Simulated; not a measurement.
## ZrO2 (P2_1/c): the host for defect calculations

Before any defect goes in: ZrO2 (P2_1/c) at rest, and how it screens a charge.

Main program and level: unnamed code; plane-wave PAW DFT, PBEsol; relaxation of the host's cell and atoms; PAW set soft_1, in the first sound run; inputs show where later runs differ.

Report form: the programs' logs are mostly left out.

## Step 1: The starting structure

The structure is monoclinic, space group P2_1/c (No. 14). The conventional cell has a = 5.154 Å, b = 5.228 Å, c = 5.330 Å, α = 90.00°, β = 99.44°, γ = 90.00°. Nearest to Zr lie 7 O at 2.06 to 2.26 Å. Nearest to O lie 3 Zr at 2.06 to 2.16 Å. Nearest to O lie 4 Zr at 2.16 to 2.26 Å. Farther neighbours and most contacts between anions are not listed.

## Step 2: Host cell relaxation

Lattice and positions are set free, within the symmetry that the program keeps.

cell/input.yaml reads:

```yaml
crystal:
  lattice:
    - [5.1539878, 0.0, 0.0]
    - [0.0, 5.2281087, 0.0]
    - [-0.873866, 0.0, 5.2575678]
  atoms:
    - { symbol: Zr, position: [0.72369083, 0.95785343, 0.79040241] }
    - { symbol: Zr, position: [0.72369083, 0.54214657, 0.29040241] }
    - { symbol: Zr, position: [0.27630917, 0.45785343, 0.70959759] }
    - { symbol: Zr, position: [0.27630917, 0.04214657, 0.20959759] }
    - { symbol: O, position: [0.0692086, 0.16628806, 0.84382813] }
    - { symbol: O, position: [0.0692086, 0.33371194, 0.34382813] }
    - { symbol: O, position: [0.55069697, 0.25742044, 0.02139567] }
    - { symbol: O, position: [0.44930303, 0.75742044, 0.47860433] }
    - { symbol: O, position: [0.55069697, 0.24257956, 0.52139567] }
    - { symbol: O, position: [0.44930303, 0.74257956, 0.97860433] }
    - { symbol: O, position: [0.9307914, 0.66628806, 0.65617187] }
    - { symbol: O, position: [0.9307914, 0.83371194, 0.15617187] }
basis:
  ecutwfc: 420
  xc_grid: 2
hamiltonian:
  xc: pbesol
  pseudopotentials: { kind: paw, paw: { folder: soft_1 }, xc_functional: pbe }
kpoints:
  mp_grid: { grid: [6, 6, 5] }
scf:
  occupations: { method: fixed }
  max_iter: 100
relax:
  f_tol: 0.005
  max_steps: 60
  cell: {}
output:
  forces: true
  stress: true
checkpoint:
  write: "../cell.run"
  compress: false
  write_wavefunctions: false
  write_every: 100000
```

Started as:

```bash
$ dft run input.yaml --threads 32 --pin off --max-ram 84787MiB --backend cuda --events-out ev --progress --plain --runs-dir out --max-vram 78GiB
```

Run time: 7 s. Hardware: 1 × NVIDIA GB200 with 32 threads of Arm Neoverse V2, shared host; peak memory 0.83 GiB; 25 s of CPU time.

Step by step:

| step | energy less that of the first step (eV) | largest force component (eV/Å) | pressure (GPa) | volume (Å³) |
| --- | --- | --- | --- | --- |
| 1 | 0.0000 | 0.0688 | -3.25 | 141.67 |
| 2 | -0.0263 | 0.0433 | 0.82 | 139.14 |
| 3 | -0.0268 | 0.0229 | 0.04 | 139.65 |
| 4 | -0.0269 | 0.0143 | -0.04 | 139.69 |
| 5 | -0.0272 | 0.0073 | -0.01 | 139.64 |
| 6 | -0.0274 | 0.0029 | 0.01 | 139.59 |
| 7 | -0.0223 | 0.0029 | -0.06 | 139.59 |
| 8 | -0.0225 | 0.0009 | 0.00 | 139.54 |
| 9* | -0.0224 | 0.0009 | 0.00 | 139.54 |

Relaxation steps marked * repeat the geometry before them on a plane-wave basis chosen anew for their cell, so energy and pressure can jump there. The log counts 2 steps on a newly chosen plane-wave basis, not all of them marked here; energy and pressure can jump at such steps.

Forces are held to the 4 operations that the run works with; a distortion that breaks them can't arise in this run.

| cell as run | before | after | change |
| --- | --- | --- | --- |
| a (Å) | 5.154 | 5.128 | -0.5 % |
| b (Å) | 5.228 | 5.211 | -0.3 % |
| c (Å) | 5.330 | 5.296 | -0.6 % |
| β (°) | 99.44 | 99.61 | +0.2 % |
| volume (Å³/atom) | 11.81 | 11.63 | -1.5 % |

The atoms that moved most (Å, as changes of fractional coordinates times the final cell):

| atom | dx | dy | dz | length |
| --- | --- | --- | --- | --- |
| O12 | -0.006 | 0.014 | 0.013 | 0.020 |
| O6 | 0.006 | 0.014 | -0.013 | 0.020 |
| O11 | -0.006 | -0.014 | 0.013 | 0.020 |
| O5 | 0.006 | -0.014 | -0.013 | 0.020 |
| Zr2 | -0.004 | 0.006 | 0.001 | 0.007 |
| Zr1 | -0.004 | -0.006 | 0.001 | 0.007 |
| Zr4 | 0.004 | 0.006 | -0.001 | 0.007 |
| Zr3 | 0.004 | -0.006 | -0.001 | 0.007 |

This step gave:

```
pressure : -0.003695 GPa
```

The relaxation ends with a largest force component of 9.1e-4 eV/Å and a pressure of 0.00 GPa.

## Step 3: Dielectric tensors of the host

The response to a uniform electric field gives the electronic dielectric tensor.

This step: plane-wave PAW DFPT, PBEsol; dielectric tensors, Born charges and zone-centre modes of the host; PAW set soft_1.

eps/input.yaml reads:

```yaml
crystal:
  lattice:
    - [5.1279083163, 0.0, -0.0071125001]
    - [0.0, 5.2112279209, 0.0]
    - [-0.8766996267, 0.0, 5.2229316043]
  atoms:
    - { symbol: Zr, position: [0.7228482262, 0.956728372, 0.7905263313] }
    - { symbol: Zr, position: [0.7228482262, 0.543271628, 0.2905263313] }
    - { symbol: Zr, position: [0.2771517738, 0.456728372, 0.7094736687] }
    - { symbol: Zr, position: [0.2771517738, 0.043271628, 0.2094736687] }
    - { symbol: O, position: [0.0699781314, 0.1635245298, 0.8413470271] }
    - { symbol: O, position: [0.0699781314, 0.3364754702, 0.3413470271] }
    - { symbol: O, position: [0.5513387855, 0.2577180443, 0.0204873365] }
    - { symbol: O, position: [0.4486612145, 0.7577180443, 0.4795126635] }
    - { symbol: O, position: [0.5513387855, 0.2422819557, 0.5204873365] }
    - { symbol: O, position: [0.4486612145, 0.7422819557, 0.9795126635] }
    - { symbol: O, position: [0.9300218686, 0.6635245298, 0.6586529729] }
    - { symbol: O, position: [0.9300218686, 0.8364754702, 0.1586529729] }
basis:
  ecutwfc: 420
hamiltonian:
  xc: pbesol
  pseudopotentials: { kind: paw, paw: { folder: soft_1 }, xc_functional: pbe }
kpoints:
  mp_grid: { grid: [5, 5, 5] }
scf:
  occupations: { method: fixed }
  max_iter: 100
phonons:
  method: dfpt
  dielectric: true
  rigid_motions: translations
```

Elapsed: 18 s, on 1 × NVIDIA GB200 with 32 threads; peak memory 3.2 GiB.

Electronic dielectric tensor:

```
5.40 0.00 0.17
0.00 5.46 0.00
0.17 0.00 5.07
```

Static dielectric tensor:

```
23.33  0.00  1.23
 0.00 21.49  0.00
 1.23  0.00 17.10
```

The principal values of the electronic dielectric tensor are 5.00, 5.46 and 5.47. The principal values of the static dielectric tensor are 16.87, 21.49 and 23.57.

## Step 4: Defect free supercell relaxed in its symmetry

This cell, the one that will hold the defects, is built from the relaxed host. Its coarser k-points can move the atoms a little, so it is relaxed from the symmetric sites, as the reference for the test of stability.

This step: plane-wave PAW DFT, PBEsol; relaxation of the defect-free supercell in its symmetry; PAW set soft_1.

System of this step: ZrO2 (P2_1/c). The cell holds 96 atoms: 32 Zr and 64 O. Its edges and angles: a = 10.256 Å, b = 10.422 Å, c = 10.592 Å, α = 90.0°, β = 99.6°, γ = 90.0°.

pristine.symmetric/input.yaml reads:

```yaml
crystal:
  lattice:
    - [10.2558166326, 0.0, -0.0142250002]
    - [0.0, 10.4224558418, 0.0]
    - [-1.7533992534, 0.0, 10.4458632085]
  atoms:
    - { symbol: Zr, position: [0.3614241131, 0.478364186, 0.3952631657] }
    - { symbol: Zr, position: [0.3614241131, 0.271635814, 0.1452631656] }
    - { symbol: Zr, position: [0.1385758869, 0.228364186, 0.3547368343] }
    - { symbol: Zr, position: [0.1385758869, 0.021635814, 0.1047368344] }
    - { symbol: O, position: [0.0349890657, 0.0817622649, 0.4206735136] }
    - { symbol: O, position: [0.0349890657, 0.1682377351, 0.1706735136] }
    - { symbol: O, position: [0.2756693928, 0.1288590222, 0.0102436683] }
    - { symbol: O, position: [0.2243306072, 0.3788590222, 0.2397563318] }
    - { symbol: O, position: [0.2756693928, 0.1211409778, 0.2602436682] }
    - { symbol: O, position: [0.2243306072, 0.3711409778, 0.4897563318] }
    - { symbol: O, position: [0.4650109343, 0.3317622649, 0.3293264864] }
    - { symbol: O, position: [0.4650109343, 0.4182377351, 0.0793264864] }
    - { symbol: Zr, position: [0.3614241131, 0.478364186, 0.8952631656] }
    - { symbol: Zr, position: [0.3614241131, 0.271635814, 0.6452631656] }
    - { symbol: Zr, position: [0.1385758869, 0.228364186, 0.8547368343] }
    - { symbol: Zr, position: [0.1385758869, 0.021635814, 0.6047368344] }
    - { symbol: O, position: [0.0349890657, 0.0817622649, 0.9206735136] }
    - { symbol: O, position: [0.0349890657, 0.1682377351, 0.6706735135] }
    - { symbol: O, position: [0.2756693928, 0.1288590222, 0.5102436682] }
    - { symbol: O, position: [0.2243306072, 0.3788590222, 0.7397563318] }
    - { symbol: O, position: [0.2756693928, 0.1211409778, 0.7602436682] }
    - { symbol: O, position: [0.2243306072, 0.3711409778, 0.9897563318] }
    - { symbol: O, position: [0.4650109343, 0.3317622649, 0.8293264865] }
    - { symbol: O, position: [0.4650109343, 0.4182377351, 0.5793264864] }
    - { symbol: Zr, position: [0.3614241131, 0.978364186, 0.3952631657] }
    - { symbol: Zr, position: [0.3614241131, 0.771635814, 0.1452631656] }
    - { symbol: Zr, position: [0.1385758869, 0.728364186, 0.3547368343] }
    - { symbol: Zr, position: [0.1385758869, 0.521635814, 0.1047368344] }
    - { symbol: O, position: [0.0349890657, 0.5817622649, 0.4206735136] }
    - { symbol: O, position: [0.0349890657, 0.6682377351, 0.1706735136] }
[... 60 atom lines left out ...]
    - { symbol: O, position: [0.7756693928, 0.6288590222, 0.5102436682] }
    - { symbol: O, position: [0.7243306072, 0.8788590222, 0.7397563318] }
    - { symbol: O, position: [0.7756693928, 0.6211409778, 0.7602436682] }
    - { symbol: O, position: [0.7243306072, 0.8711409778, 0.9897563318] }
    - { symbol: O, position: [0.9650109343, 0.8317622649, 0.8293264865] }
    - { symbol: O, position: [0.9650109343, 0.9182377351, 0.5793264864] }
basis:
  ecutwfc: 420
  xc_grid: 2
hamiltonian:
  xc: pbesol
  pseudopotentials: { kind: paw, paw: { folder: soft_1 }, xc_functional: pbe }
kpoints:
  mp_grid: { grid: [1, 1, 1] }
scf:
  occupations: { method: fermi_dirac, width: 0.01 }
  max_iter: 100
  lower_state_search: "off"
output:
  forces: true
relax:
  f_tol: 0.015
  max_steps: 60
  escape_saddle: false
checkpoint:
  write: "../pristine.symmetric.run"
  compress: false
  write_wavefunctions: false
  write_every: 100000
```

The job ended after 1.8 s (1 × NVIDIA GB200 with 32 threads; peak memory 1.2 GiB; 5 s of CPU time).

No atom moved by 0.005 Å in the relaxation.

## Step 5: Defect free supercell relaxed from displaced atoms

This step: plane-wave PAW DFT, PBEsol; relaxation of the defect-free supercell from random displacements, a test of the host's stability; PAW set soft_1.

pristine.rattled/input.yaml, as its differences from pristine.symmetric/input.yaml of step 4:

```diff
@@ -59,6 +59,6 @@
   f_tol: 0.015
-  max_steps: 60
-  escape_saddle: false
+  max_steps: 120
+  random_displacement: { amplitude: 0.06, seed: 359 }
 checkpoint:
-  write: "../pristine.symmetric.run"
+  write: "../pristine.rattled.run"
   compress: false
```

Run time: 3.6 s. Hardware: 1 × NVIDIA GB200 with 32 threads; peak memory 1.1 GiB.

Step by step:

| step | energy less that of the first step (eV) | largest force component (eV/Å) |
| --- | --- | --- |
| 1 | 0.0000 | 1.9490 |
| 2 | -1.7124 | 0.9667 |
| 3 | -2.5217 | 0.0437 |
| 4 | -2.5217 | 0.0438 |
| 5 | -2.5252 | 0.0031 |

The relaxation ends 26 meV an atom lower than the displaced start, with a largest force component of 0.0031 eV/Å.

## Step 6: Host on a dense mesh

This step: plane-wave PAW DFT, PBEsol; single point of the defect-free host, a test of the k-point sampling; PAW set soft_1.

System of this step: ZrO2 (P2_1/c). It takes space group P2_1/c (No. 14, monoclinic). The conventional cell has a = 5.128 Å, b = 5.211 Å, c = 5.296 Å, α = 90.00°, β = 99.61°, γ = 90.00°. Nearest to Zr lie 7 O at 2.05 to 2.25 Å. O has 3 Zr at 2.05 to 2.15 Å nearest. Nearest to O lie 4 Zr at 2.15 to 2.25 Å. Farther neighbours and most contacts between anions are not listed.

dense/input.yaml, as its differences from eps/input.yaml of step 3:

```diff
@@ -20,2 +20,3 @@
   ecutwfc: 420
+  xc_grid: 2
 hamiltonian:
@@ -24,9 +25,11 @@
 kpoints:
-  mp_grid: { grid: [5, 5, 5] }
+  mp_grid: { grid: [6, 6, 6] }
 scf:
-  occupations: { method: fixed }
+  occupations: { method: fermi_dirac, width: 0.01 }
   max_iter: 100
-phonons:
-  method: dfpt
-  dielectric: true
-  rigid_motions: translations
+  lower_state_search: "off"
+checkpoint:
+  write: "../dense.run"
+  compress: false
+  write_wavefunctions: false
+  write_every: 100000
```

Run time: 1.6 s. Hardware: 1 × NVIDIA GB200 with 32 threads; peak memory 1 GiB; 3.9 s of CPU time.

## Step 7: Defect free supercell at the zone centre

The supercell is run at the zone centre, to see how far that sampling misses the dense mesh.

System of this step: ZrO2 (P2_1/c). The cell holds 96 atoms: 32 Zr and 64 O. Cell: a = 10.256 Å, b = 10.422 Å, c = 10.592 Å, α = 90.0°, β = 99.6°, γ = 90.0°.

pristine.sampling_gamma/input.yaml, as its differences from pristine.rattled/input.yaml of step 5:

```diff
@@ -55,10 +55,4 @@
   lower_state_search: "off"
-output:
-  forces: true
-relax:
-  f_tol: 0.015
-  max_steps: 120
-  random_displacement: { amplitude: 0.06, seed: 359 }
 checkpoint:
-  write: "../pristine.rattled.run"
+  write: "../pristine.sampling_gamma.run"
   compress: false
```

It took 1.6 s on 1 × NVIDIA GB200 with 32 threads; peak memory 1.1 GiB.

## Step 8: Results

* primitive cell vectors, lengths: 5.128, 5.211, 5.296 Å
* electronic dielectric constant: principal values (5.00, 5.46, 5.47)
* static dielectric constant: principal values (16.87, 21.49, 23.57)
* gap on the k-mesh of the response run (PBEsol): 3.63 eV
* supercell relaxed in its symmetry less the displaced and relaxed one: 0.001 eV
* energy an atom at the zone centre alone less that on the dense mesh: 0.003 eV

**Reading.** Step 5: The energy fell by 2.525 eV from the randomly displaced start; against the sites as typed, O84 ends farthest off, by 0.01 Å. The displaced cell ends within 0.01 eV of the symmetric one relaxed in its symmetry, so no lower structure shows in this supercell. The k-mesh can miss the band edges, so this gap is an upper bound at this level. All at zero temperature.

[Logs are printed without paths, hosts, clocks, repeated set-up lines and the standing remarks that a program may print on its own settings, such as how far it seeks lower states.]

[Hosts, paths, dates, database ids (printed as entryN), source tags and the programs' standing remarks are cut or masked in the printed files.]

[Runs of the host that timed out are not shown.]

[For some hosts the program warned that the k-mesh of the response run may be too coarse for force constants and the static dielectric constant; such warnings are not always shown.]
